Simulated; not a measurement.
# Tc of Cu3Au (Pm-3m) from its phonons, part 2 of 2

Aim: the phonon-mediated transition temperature of Cu3Au (Pm-3m) at ambient pressure, over a range of μ*. The cell shown first is a relaxed one, from steps not shown here.

DFT PBE, scalar-relativistic, plane waves, PAW.

So far, log mean phonon energy ħω_log (meV): step 2 (electron–phonon run: q 2×2×2, k 6×6×6, scattering 8×8×8) 13.5.

### 3. Electron–phonon run: q 3×3×3, k 9×9×9, scattering 12×12×12

The next rung changes the q mesh, which sets the reach of the force constants and couplings; the k mesh of the density and its response; the scattering mesh, which samples the Fermi surface.

input.yaml reads:

```yaml
crystal:
  lattice:
    - [3.7833695764, 0.0, 0.0]
    - [0.0, 3.7833695764, 0.0]
    - [0.0, 0.0, 3.7833695764]
  atoms:
    - { symbol: Cu, position: [0.0, 0.5, 0.5] }
    - { symbol: Cu, position: [0.5, 0.0, 0.5] }
    - { symbol: Cu, position: [0.5, 0.5, 0.0] }
    - { symbol: Au, position: [0.0, 0.0, 0.0] }
kpoints:
  mp_grid: { grid: [9, 9, 9] }
hamiltonian:
  xc: pbe
scf:
  occupations: { method: methfessel_paxton, width: 0.2 }
output:
  eigenvalues: true
phonons:
  method: dfpt
  qmesh: [3, 3, 3]
  temperatures: { t_max: 1000, t_step: 50 }
  qpath:
    path:
      - [[0.0, 0.0, 0.0], [0.0, 0.5, 0.0], [0.5, 0.5, 0.0], [0.0, 0.0, 0.0], [0.5, 0.5, 0.5], [0.0, 0.5, 0.0]]
      - [[0.5, 0.5, 0.5], [0.5, 0.5, 0.0]]
    npoints: 10
  electrical_resistivity:
    mesh: [12, 12, 12]
    temperatures: [20.0, 50.0, 77.0, 100.0, 150.0, 200.0, 300.0, 400.0, 600.0, 800.0]
  superconductivity: { mesh: [12, 12, 12] }
```

Launch:

```bash
dft run input.yaml --threads 4 --pin off --max-ram 10240MiB --backend cpu --events-out ev --progress --plain --runs-dir out
```

Numbers of over 12 decimals in the logs are rounded to 6 here.

Output:

```text
[...]
Crystal: 4 atoms, lattice volume = 54.155 Å³
Basis set: ecut = 420 eV, 1021 PW (Γ), exchange–correlation on 54×54×54 points (8 copies of the dense FFT grid, shifted against one another)
Bands: 46, of which v1, the nominal top of the filled ones, is band 38 counted from 1 (37 counted from 0)
Symmetry: 48 space group operations
k-points: 35 of 729
[...]
SCF iter   1: F=—  HF=-33025.023950 eV  |F-HF|=—  |Δ(HF+E_count)|=         —  Δρ=1.35e-3  dr2=7.08e-4  ethr=1.77e-3  ⟨swp⟩=5.6  Hψ=5183  notcnv=0  defer=8
[...]
SCF iter  10: F=-33025.024733 eV  HF=-33025.024733 eV  |F-HF|=0.00e0  |Δ(HF+E_count)|=    0.00e0  S|Δr|=    0.00e0  Δρ=3.67e-8  dr2=8.77e-13  ethr=1.00e-12  ⟨swp⟩=5.0  Hψ=6235  notcnv=0
SCF 1 converged in 10 iterations: F = -33025.024733 eV  dr2 = 8.77e-13
[...]
SCF iter   3: F=-33025.024733 eV  HF=-33025.024733 eV  |F-HF|=0.00e0  |Δ(HF+E_count)|=  7.28e-12  S|Δr|=    0.00e0  Δρ=1.51e-7  dr2=5.36e-12  ethr=1.00e-12  ⟨swp⟩=3.0  Hψ=4991  notcnv=0
SCF 2 converged in 3 iterations: F = -33025.024733 eV  dr2 = 5.36e-12
[...]
NSCF: frozen V_eff on 35 k-points
[...]
SCF iter   1: F=—  HF=-33025.023950 eV  |F-HF|=—  |Δ(HF+E_count)|=         —  Δρ=1.35e-3  dr2=7.08e-4  ethr=1.77e-3  ⟨swp⟩=5.6  Hψ=5183  notcnv=0  defer=8
[...]
SCF iter  10: F=-33025.024733 eV  HF=-33025.024733 eV  |F-HF|=1.46e-11  |Δ(HF+E_count)|=    0.00e0  S|Δr|=    0.00e0  Δρ=3.65e-8  dr2=8.74e-13  ethr=1.00e-12  ⟨swp⟩=2.8  Hψ=3223  notcnv=0
SCF 3 converged in 10 iterations: F = -33025.024733 eV  dr2 = 8.74e-13
[...]
SCF converged after 10 iterations
[...]
Free energy (F): -33025.024733 eV
[...]
Internal energy: -33025.028207 eV  (E = F + TS)
E sigma→0 (E₀):  -33025.025602 eV
Entropy (-TS):   0.003474 eV (0.869 meV/atom)
Fermi energy:    17.387810 eV
[...]
--- Band table (eV; the first three rows and the last of 35) ---
  k-point 0: bands = [... 34 lower, 16.0553, 16.0553, 16.0553, 18.6755, 18.6755, 18.6755, 23.2218, 24.6795, ... 4 higher]
  k-point 1: bands = [... 34 lower, 15.9224, 15.9372, 16.0552, 17.8507, 19.1077, 19.1077, 23.5613, 24.6340, ... 4 higher]
  k-point 2: bands = [... 34 lower, 15.7420, 15.9374, 16.0548, 16.3616, 20.0904, 20.0904, 23.8674, 24.5095, ... 4 higher]
  k-point 34: bands = [... 34 lower, 15.8465, 15.8465, 15.8765, 16.8463, 16.8463, 16.8754, 20.0998, 21.4814, ... 4 higher]
[...]
ASR residual: 1.589e-5 → 0.000e0 eV/Å²; symmetrization residual: 6.757e-7 eV/Å²
  ASR residual per site (eV/Å²): 8.66e-6 8.66e-6 8.66e-6 1.59e-5
[...]
--- Phonons (arbitrary-q DFPT): 4 irreducible q on the 3×3×3 mesh ---
[...]
interpolated dispersion: 62 rows × 12 modes
[...]
--- Electrical resistivity: potentials and phonons of a 3×3×3 supercell ---
[...]
at the Fermi level of each mesh (of a tensor a third of its trace):
[...]
12×12×12                     0.5320              5.7114    0.1417    0.1502          13.326
          6×6×6                     0.7730              4.8245    0.1829    0.2266          13.864
          3×3×3                     1.8264              6.1125    0.3336    0.5086          14.903
  resistivity on the deck's mesh, µΩ·cm:
[...]
20.00     1.5366e-2              no     1.5366e-2     1.5366e-2     1.5366e-2       2.7665e-2         1.7792e-2
     50.00     3.4413e-1              no     3.4413e-1     3.4413e-1     3.4413e-1       4.3200e-1         3.4684e-1
     77.00     8.6851e-1              no     8.6851e-1     8.6851e-1     8.6851e-1       9.8045e-1         8.7008e-1
    100.00      1.3467e0              no      1.3467e0      1.3467e0      1.3467e0        1.4664e0          1.3514e0
    150.00      2.3586e0              no      2.3586e0      2.3586e0      2.3586e0        2.5036e0          2.3743e0
    200.00      3.3326e0              no      3.3326e0      3.3326e0      3.3326e0        3.5167e0          3.3593e0
    300.00      5.2452e0              no      5.2452e0      5.2452e0      5.2452e0        5.5233e0          5.2913e0
    400.00      7.1451e0              no      7.1451e0      7.1451e0      7.1451e0        7.5223e0          7.2083e0
    600.00      1.0861e1              no      1.0861e1      1.0861e1      1.0861e1        1.1444e1          1.0958e1
    800.00      1.4399e1              no      1.4399e1      1.4399e1      1.4399e1        1.5220e1          1.4539e1
[...]
Hall coefficient in a weak field at 20 K (a third of the trace): 5.495e-11 m³/C (as a tensor it moves by 7.6 % between the two finest meshes); by each state's relaxation time: 6.870e-11 m³/C; by a constant relaxation time: (none: it, or that of a finer mesh, parts from a neighbouring mesh's by over half of the finer one's)
[...]
vibrations of 27 cells: unjudged by the run; compare a larger repeat
[...]
--- Superconductivity: potentials and phonons of a 3×3×3 supercell ---
           mesh         λ    ħω_log (meV)  μ* declared at (meV)
       12×12×12    0.1417          13.326               15.606
          6×6×6    0.1829          13.864               15.838
          3×3×3    0.3336          14.903               16.685
  λ by the species' shares of the modes' patterns: Cu 0.0977, Au 0.0441
[...]
0.08      0.000         0.000    none_found    none_found    none_found    none_found     none_found
      0.10      0.000         0.000    none_found    none_found    none_found    none_found     none_found
      0.12      0.000         0.000    none_found    none_found    none_found    none_found     none_found
      0.13      0.000         0.000    none_found    none_found    none_found    none_found     none_found
      0.14          -             -    none_found    none_found    none_found    none_found     none_found
      0.16          -             -    none_found    none_found    none_found    none_found     none_found
      0.20          -             -    none_found    none_found    none_found    none_found     none_found
  none_found: no transition down to 0.1 K
[...]
vibrations of 27 cells: unjudged by the run; compare a larger repeat
[...]
```

Elapsed: 11 min, on 4 threads of Intel Xeon 6975P-C (Granite Rapids), shared host; peak memory 8 GiB.

Numbers from this step:

- zero point energy: 0.1005 eV/cell
- highest frequency, solved or plainly interpolated: 216.9 cm⁻¹
- Debye temperature (second moment): 266 K
- resistivity at 300 K: 5.245 μΩ cm
- coupling constant λ: 0.1417
- density of states at the Fermi level: 0.532 states/eV a spin and cell
- log mean phonon energy ħω_log: 13.33 meV
- transport coupling constant λ_tr: 0.1502, 0.1502, 0.1502 (xx, yy, zz)
- Drude plasma energy: 5.711, 5.711, 5.711 eV (xx, yy, zz)
- resistivity times mean free path: 13.95, 13.95, 13.95 × 10⁻¹⁶ Ω m² (xx, yy, zz)
- second-moment phonon energy ħω₂: 15.61 meV

An empty cell: under 1 mK by a formula, or no transition down to the floor of the Eliashberg search. Transition temperatures:

| μ* | McMillan Tc (K) | Allen–Dynes Tc (K) |
| --- | --- | --- |
| 0.08 | - | - |
| 0.1 | - | - |
| 0.12 | - | - |
| 0.13 | - | - |
| 0.14 | - | - |
| 0.16 | - | - |
| 0.2 | - | - |

The Eliashberg function α²F has structure finer than the step of the table below, so its rows give means over 1 meV, whole bins alone (the curve runs from 0.105 to 26.9 meV). Peaks (meV: height): α²F 8.7: 0.0631, 12.3: 0.142, 17.8: 0.0626, 18.6: 0.0814, 20.1: 0.157, 24.1: 0.109; α²F tr 8.5: 0.0823, 12.3: 0.142, 17.8: 0.0652, 18.6: 0.0858, 20.1: 0.183, 24.1: 0.0969.

The Eliashberg function α²F by phonon energy; means over each step:

| phonon energy (meV) | α²F | α²F tr |
| --- | --- | --- |
| 1 | 2.4e-5 | 0 |
| 2 | 5.5e-4 | 2.5e-4 |
| 3 | 0.00154 | 8.0e-4 |
| 4 | 0.00281 | 0.00178 |
| 5 | 0.00437 | 0.00333 |
| 6 | 0.00681 | 0.00614 |
| 7 | 0.0108 | 0.0115 |
| 8 | 0.0288 | 0.0368 |
| 9 | 0.0533 | 0.0660 |
| 10 | 0.0381 | 0.0505 |
| 11 | 0.0468 | 0.0553 |
| 12 | 0.114 | 0.120 |
| 13 | 0.0879 | 0.0907 |
| 14 | 0.0481 | 0.0536 |
| 15 | 0.0172 | 0.0151 |
| 16 | 0.0157 | 0.0128 |
| 17 | 0.0335 | 0.0384 |
| 18 | 0.0529 | 0.0555 |
| 19 | 0.0646 | 0.0691 |
| 20 | 0.109 | 0.117 |
| 21 | 0.0635 | 0.0580 |
| 22 | 0.0133 | 0.0104 |
| 23 | 0.0601 | 0.0491 |
| 24 | 0.0964 | 0.0860 |
| 25 | 0.0437 | 0.0428 |
| 26 | 0.0159 | 0.0188 |

The Eliashberg function α²F has structure finer than the step of the table below, so its rows give means over 1 meV, whole bins alone (the curve runs from 0.105 to 26.9 meV). Peaks (meV: height): α²F 8.7: 0.0631, 12.3: 0.142, 17.8: 0.0626, 18.6: 0.0814, 20.1: 0.157, 24.1: 0.109; Cu 12.3: 0.0712, 17.8: 0.0607, 18.6: 0.0795, 20.1: 0.155, 24.1: 0.0927; Au 8.7: 0.045, 12.3: 0.071, 24.3: 0.0159.

Table of Eliashberg function α²F by phonon energy; means over each step:

| phonon energy (meV) | α²F | Cu | Au |
| --- | --- | --- | --- |
| 1 | 2.4e-5 | 0 | 6.5e-6 |
| 2 | 5.5e-4 | 2.5e-4 | 3.0e-4 |
| 3 | 0.00154 | 7.7e-4 | 7.7e-4 |
| 4 | 0.00281 | 0.00134 | 0.00148 |
| 5 | 0.00437 | 0.00205 | 0.00233 |
| 6 | 0.00681 | 0.00309 | 0.00373 |
| 7 | 0.0108 | 0.00462 | 0.00623 |
| 8 | 0.0288 | 0.00964 | 0.0191 |
| 9 | 0.0533 | 0.0154 | 0.0378 |
| 10 | 0.0381 | 0.0194 | 0.0187 |
| 11 | 0.0468 | 0.0291 | 0.0177 |
| 12 | 0.114 | 0.0590 | 0.0551 |
| 13 | 0.0879 | 0.0618 | 0.0262 |
| 14 | 0.0481 | 0.0400 | 0.00817 |
| 15 | 0.0172 | 0.0161 | 0.00110 |
| 16 | 0.0157 | 0.0145 | 0.00126 |
| 17 | 0.0335 | 0.0320 | 0.00152 |
| 18 | 0.0529 | 0.0514 | 0.00147 |
| 19 | 0.0646 | 0.0632 | 0.00140 |
| 20 | 0.109 | 0.106 | 0.00237 |
| 21 | 0.0635 | 0.0604 | 0.00302 |
| 22 | 0.0133 | 0.0120 | 0.00133 |
| 23 | 0.0601 | 0.0529 | 0.00722 |
| 24 | 0.0964 | 0.0822 | 0.0142 |
| 25 | 0.0437 | 0.0365 | 0.00721 |
| 26 | 0.0159 | 0.0129 | 0.00303 |

### 4. Results

```json
{
 "meshes": "q 3×3×3, k 9×9×9, scattering 12×12×12",
 "coupling constant λ": "0.142",
 "log mean phonon energy ħω_log": "13.3 meV"
}
```

What this shows: In the last run (PBE, q 3×3×3, k 9×9×9, scattering 12×12×12), with λ = 0.14 and ħω_log = 13.3 meV, Tc at μ* = 0.13 is under 1 mK by the formulas. In that run Allen and Dynes's formula gives no transition above 0.05 K at μ* = 0.10 or more. By the run's own test λ is not converged in the fine mesh: it moves by 29 % between the two finest. The run's transport test calls it not converged in the mesh; ρ(300 K) moves by 91 % in the component that moves most. Over the runs, λ takes the values 0.180 and 0.142, in the order shown. No spin–orbit coupling, which matters for Au. μ* is a typed number, phonons are harmonic, and spin fluctuations are left out; with λ this near or under μ*(1 + 0.62 λ), the formulas give Tc only to its order of magnitude, or none.

[Logs are printed without paths, hosts, clocks, repeated set-up lines and the standing remarks that a program may print on its own settings, such as how far it seeks lower states.]

[Hosts, paths, dates, database ids (printed as entryN), source tags and the programs' standing remarks are cut or masked in the printed files.]
